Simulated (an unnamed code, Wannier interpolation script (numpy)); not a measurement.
# TiOs: Hall response at cheaper and tighter settings, part 2 of 2

Aim: repeat the whole chain for TiOs with tighter settings, and see what each step buys.

unnamed code; PBE, plane waves, spinors with spin–orbit coupling; Wannier interpolation.

So far, spin Hall conductivity: step 4 (interpolation on dense meshes) -33; step 7 (sums over the zone) -38.

## (8) Self-consistent run, the unnamed code

Level of this step: PBE plane-wave DFT on spinors with spin-orbit coupling, PAW potentials (unnamed code).

The chain is run anew with the self-consistent mesh, the Wannier mesh and the top of the frozen window raised together, so their effects aren't told apart.

File input.yaml:

```yaml
crystal:
  lattice:
    - [3.08, 0.0, 0.0]
    - [0.0, 3.08, 0.0]
    - [0.0, 0.0, 3.08]
  atoms:
    - { symbol: Ti, position: [0.5, 0.5, 0.5] }
    - { symbol: Os, position: [0.0, 0.0, 0.0] }
kpoints:
  mp_grid: { grid: [9, 9, 9] }
  band_path:
    path:
      - [0.0, 0.0, 0.0]
      - [0.0, 0.5, 0.0]
      - [0.5, 0.5, 0.0]
      - [0.0, 0.0, 0.0]
      - [0.5, 0.5, 0.5]
      - [0.0, 0.5, 0.0]
    npoints: 15
scf:
  occupations: { method: fermi_dirac, width: 0.05 }
  n_extra_bands: 26
  max_iter: 120
hamiltonian:
  xc: pbe
magnetization:
  noncollinear: true
  spin_orbit: true
output:
  write_bands: true
  eigenvalues: true
checkpoint:
  write: ck
```

On the command line:

```sh
dft run input.yaml --threads 4 --pin off --max-ram 9216MiB --backend cpu --events-out ev --progress --plain --runs-dir out
```

Numbers of over 12 decimals in the logs are rounded to 6 here.

What it wrote:

```text
[...]
Crystal: 2 atoms, lattice volume = 29.218 Å³
Basis set: ecut = 420 eV, 587 PW (Γ)
Bands: 54, of which v1, the nominal top of the filled ones, is band 28 counted from 1 (27 counted from 0)
Symmetry: 48 space group operations + 48 with time reversal
[...]
k-points: 35 of 729
Projection manifold: j_resolved (fully-relativistic pseudo-atomic orbitals)
[...]
k-point 0: bands = [... 24 lower, 18.8706, 18.8706, 19.3526, 19.3526, 22.2530, 22.2530, 22.2530, 22.2530, ... 22 higher]
  k-point 1: bands = [... 24 lower, 18.9069, 18.9069, 19.3682, 19.3682, 21.9857, 21.9857, 22.3392, 22.3392, ... 22 higher]
  k-point 2: bands = [... 24 lower, 18.9240, 18.9240, 19.5288, 19.5288, 21.2818, 21.2818, 22.2583, 22.2583, ... 22 higher]
  k-point 34: bands = [... 24 lower, 18.8823, 18.8823, 18.9564, 18.9564, 21.7722, 21.7722, 21.8130, 21.8130, ... 22 higher]
[key lines of the parts left out:]
SCF converged after 10 iterations
Magnetization: |M| = 0.0000 μB,  M = (+0.0000, +0.0000, +0.0000) μB
Free energy (F): -13914.954170 eV
Fermi energy:    20.405341 eV
```

It took 3.2 s on 4 threads of Intel Xeon 6975P-C (Granite Rapids), shared host; peak memory 0.56 GiB.

Numbers from this step:

* Fermi energy: 20.41 eV

The run, held to time reversal, converged; its Fermi energy lies at 20.41 eV on this program's zero.

Against the run before, the free energy moves by -2.6 meV an atom.

## (9) Overlaps and projections

The Wannier step is made anew for this run.

Trial orbitals: Ti 4s, Ti 4p, Ti 3d, Os 6s, Os 6p and Os 5d (36 spinor functions). The windows are counted from the Fermi energy of the run before: outer to 41.6 eV above it, frozen to 4.0 eV.

input.yaml, the sections that differ from step 8:

```yaml
kpoints:
  mp_grid: { grid: [9, 9, 9] }
checkpoint:
  read: ck
output:
  wannier:
    kmesh: [6, 6, 6]
    projections:
      - { species: Ti, l: s, shell: 4 }
      - { species: Ti, l: p, shell: 4 }
      - { species: Ti, l: d, shell: 3 }
      - { species: Os, l: s, shell: 6 }
      - { species: Os, l: p, shell: 6 }
      - { species: Os, l: d, shell: 5 }
    seedname: w
    disentanglement: { window: [11.69, 62.04], frozen_window: [11.69, 24.41] }
# crystal, scf, hamiltonian, magnetization: as in step 8
```

What it wrote:

```text
[...]
Crystal: 2 atoms, lattice volume = 29.218 Å³
Basis set: ecut = 420 eV, 587 PW (Γ)
Bands: 54, of which v1, the nominal top of the filled ones, is band 28 counted from 1 (27 counted from 0)
Symmetry: 48 space group operations + 48 with time reversal
[...]
k-points: 35 of 729
Projection manifold: j_resolved (fully-relativistic pseudo-atomic orbitals)
[...]
k-point 0: bands = [... 24 lower, 18.8706, 18.8706, 19.3526, 19.3526, 22.2530, 22.2530, 22.2530, 22.2530, ... 22 higher]
  k-point 1: bands = [... 24 lower, 18.9069, 18.9069, 19.3682, 19.3682, 21.9857, 21.9857, 22.3392, 22.3392, ... 22 higher]
  k-point 2: bands = [... 24 lower, 18.9240, 18.9240, 19.5288, 19.5288, 21.2817, 21.2817, 22.2583, 22.2583, ... 22 higher]
  k-point 34: bands = [... 24 lower, 18.8823, 18.8823, 18.9563, 18.9563, 21.7723, 21.7723, 21.8130, 21.8130, ... 22 higher]
[key lines of the parts left out:]
SCF converged after 3 iterations
Magnetization: |M| = 0.0000 μB,  M = (+0.0000, +0.0000, +0.0000) μB
Free energy (F): -13914.954170 eV
Fermi energy:    20.405331 eV
```

The job ended after 15 s (4 threads; peak memory 1.5 GiB).

The run warns that some states missed the solver's threshold; the test on the path below shows whether that reached the model.

The run wrote the overlaps, projections and energies for the next step.

## (10) Interpolation on dense meshes

The script again builds its own model from the overlaps and sums it.

File berry.in:

```
seed = w
model = projections
fermi_energy = 20.40534
temperature = 300
threads = 4
electrons = 12
meshes = 24 24 24  54 54 54  84 84 84
reduce_mesh = true
outer_window = 11.69 61.79
frozen_window = 11.69 24.41
subspace_iterations = 15
spread_steps = 150
start = atomic
broadening = 0.1
bands_file = bands.tsv
path = 0 0 0  0 0.5 0  0.5 0.5 0  0 0 0  0.5 0.5 0.5  0 0.5 0
check_window = 1.5
```

On the command line:

```sh
python berry.py berry.in
```

What it wrote:

```text
Wannier interpolation of Berry-phase quantities

 bands 86, functions 36, k-points 216 (6 6 6), neighbours 6
 states in the outer window: 64 to 68; frozen: 20 to 24
 subspace: Omega_I = 30.6269 A^2 after 15 iterations; least singular value of the projections 5.26e-02; spread descent 52 steps; share on the trial orbitals 0.9894
 total spread 49.7443 A^2
   n      centre (A)                     spread (A^2)
   1    1.5400    1.5400    1.5400     1.6684
   2    1.5400    1.5400    1.5400     1.6684
   3    1.5400    1.5400    1.5400     2.1488
   4    1.5400    1.5400    1.5400     2.1488
   5    1.5400    1.5400    1.5400     2.1487
   6    1.5400    1.5400    1.5400     2.1487
[...]
sums are averaged over 96 operations of the point group (48 with time reversal)
 Fermi level of the model for 12 electrons at 300 K: 20.3874 eV (-18 meV from the typed one)

 bands on the path within 1.5 eV of the Fermi level: miss against the run's own, r.m.s. 2.3 meV, largest 12 meV (802 levels)
 model ready after 20 s

 anomalous Hall conductivity at the Fermi level (S/cm)
   mesh            T = 0: yz          zx          xy    |  T: yz          zx          xy       seconds   points summed
   24   24   24          0.0         0.0         0.0  |         0.0         0.0         0.0       8.6     13824
   54   54   54          0.0         0.0         0.0  |         0.0         0.0         0.0       5.1      7560
   84   84   84          0.0         0.0         0.0  |         0.0         0.0         0.0      15.8     25920
 mesh 24 24 24: spin Hall z:xy x:yz y:zx     -40.7     -40.7     -40.7; orbital    3910.7    3910.7    3910.7; Nernst   0.000   0.000   0.000
 mesh 54 54 54: spin Hall z:xy x:yz y:zx     -40.0     -40.0     -40.0; orbital    3911.7    3911.7    3911.7; Nernst   0.000   0.000   0.000
 mesh 84 84 84: spin Hall z:xy x:yz y:zx     -40.3     -40.3     -40.3; orbital    3913.5    3913.5    3913.5; Nernst   0.000   0.000   0.000
 largest part removed by the averaging on the shifted mesh 24 24 24 (noise of model and mesh): ahc 0, shc 1, ohc 9

 at the Fermi level, T = 300 K: states below 12.000, density of states 0.380 /eV a cell
[...]
plasma energies xx yy zz (eV):    4.159    4.159    4.159
[...]
spin Hall conductivity ((hbar/e) S/cm); rows current, columns field
   x         0.0        0.0        0.0
             0.0        0.0      -40.3
             0.0       40.3        0.0
   y         0.0        0.0       40.3
             0.0        0.0        0.0
           -40.3        0.0        0.0
   z         0.0      -40.3        0.0
            40.3        0.0        0.0
             0.0        0.0        0.0
 orbital (atom-centred) Hall conductivity ((hbar/e) S/cm); rows current, columns field
   x         0.0        0.0        0.0
             0.0        0.0     3913.5
             0.0    -3913.5        0.0
   y         0.0        0.0    -3913.5
             0.0        0.0        0.0
          3913.5        0.0        0.0
   z         0.0     3913.5        0.0
         -3913.5        0.0        0.0
             0.0        0.0        0.0
[...]
done after 50 s
```

The job ended after 50 s (4 threads; peak memory 0.76 GiB).

The model follows the run's bands within 1.5 eV of the Fermi energy to 2.3 meV r.m.s. and 12 meV at worst, inside the 50 and 400 meV that were set as limits.

On the meshes from coarse to fine the spin Hall component z:xy at 300 K reads -41, -40 and -40 (hbar/e) S/cm. The last step changes it by under 1 %, so at the Fermi energy the sum has settled for this model.

## (11) Side by side

```csv
run,spin Hall conductivity ((hbar/e) S/cm),"miss along the path near the Fermi energy, r.m.s. (eV)",core-minutes
"420 eV, SCF 6×6×6, Wannier 4×4×4",-33,0.0173,2.7
"420 eV, SCF 7×7×7, Wannier 5×5×5",-38,0.0269,3.5
"420 eV, SCF 9×9×9, Wannier 6×6×6",-40,0.00234,4.5
```

The runs together, line z:xy. The spin Hall conductivity, z:xy by shift of the Fermi energy, zero at the neutral filling; values in (hbar/e) S/cm:

```csv
shift of the Fermi energy (eV),"420 eV, SCF 6×6×6, Wannier 4×4×4","420 eV, SCF 7×7×7, Wannier 5×5×5","420 eV, SCF 9×9×9, Wannier 6×6×6"
-1.50,882,702,815
-1.40,492,374,403
-1.30,215,171,173
-1.20,109,75.2,71.6
-1.10,41.9,13.7,5.2
-1.00,2.9,-6.5,-26.8
-0.90,6.8,0.6,-18.5
-0.80,19.2,12.9,-5.6
-0.65,43.5,48.2,27.2
-0.55,66.3,81.4,56.6
-0.45,96.6,96.7,86.7
-0.35,70.6,54.9,57.5
-0.25,24,8.3,11.7
-0.15,-11.2,-20,-21.1
-0.05,-27.3,-33,-35.2
0.00,-32.8,-38.5,-40.3
0.05,-37.3,-42.9,-44.3
0.15,-43.4,-48.4,-49.1
0.25,-44.2,-48.9,-48.3
0.35,-37.2,-41.6,-38.8
0.45,-18.8,-19.8,-17.6
0.55,12.4,-1.1,12.1
0.65,27.6,-9.8,6.5
0.80,58.4,135,72
0.90,168,232,191
1.00,227,264,252
1.10,275,346,318
1.20,351,355,376
1.30,349,247,348
1.40,249,126,226
1.50,257,171,234
```

## (12) Results

| Quantity | Value |
| --- | --- |
| spin Hall conductivity z:xy, 420 eV, SCF 6×6×6, Wannier 4×4×4 | -33 (hbar/e) S/cm |
| spin Hall conductivity z:xy, 420 eV, SCF 7×7×7, Wannier 5×5×5 | -38 (hbar/e) S/cm |
| spin Hall conductivity z:xy, 420 eV, SCF 9×9×9, Wannier 6×6×6 | -40 (hbar/e) S/cm |

**Reading.** From the first to the last of the runs compared the spin Hall conductivity goes from -33 to -40 (hbar/e) S/cm, at 1.7 times the cost; the last two runs agree within 5 %. The key l_leaves_out is set in some of the runs alone, so the orbital Hall values in their logs rest on different operators. Only the intrinsic part is computed; wherever there are carriers, scattering adds side-jump and skew parts of either sign.

[Logs and program files are shortened in this print: banners, set-up blocks, solver, clock and traceback lines can be left out without a mark of their own.]

[Logs are printed without paths, hosts, clocks, repeated set-up lines and the standing remarks that a program may print on its own settings, such as how far it seeks lower states.]

[Hosts, paths, dates, database ids (printed as entryN), source tags and the programs' standing remarks are cut or masked in the printed files.]

[Where a cell is said to come from a database of computed structures, the database is the Materials Project.]

[Lattice constants of own cells that a recipe calls measured were typed without a cited source.]
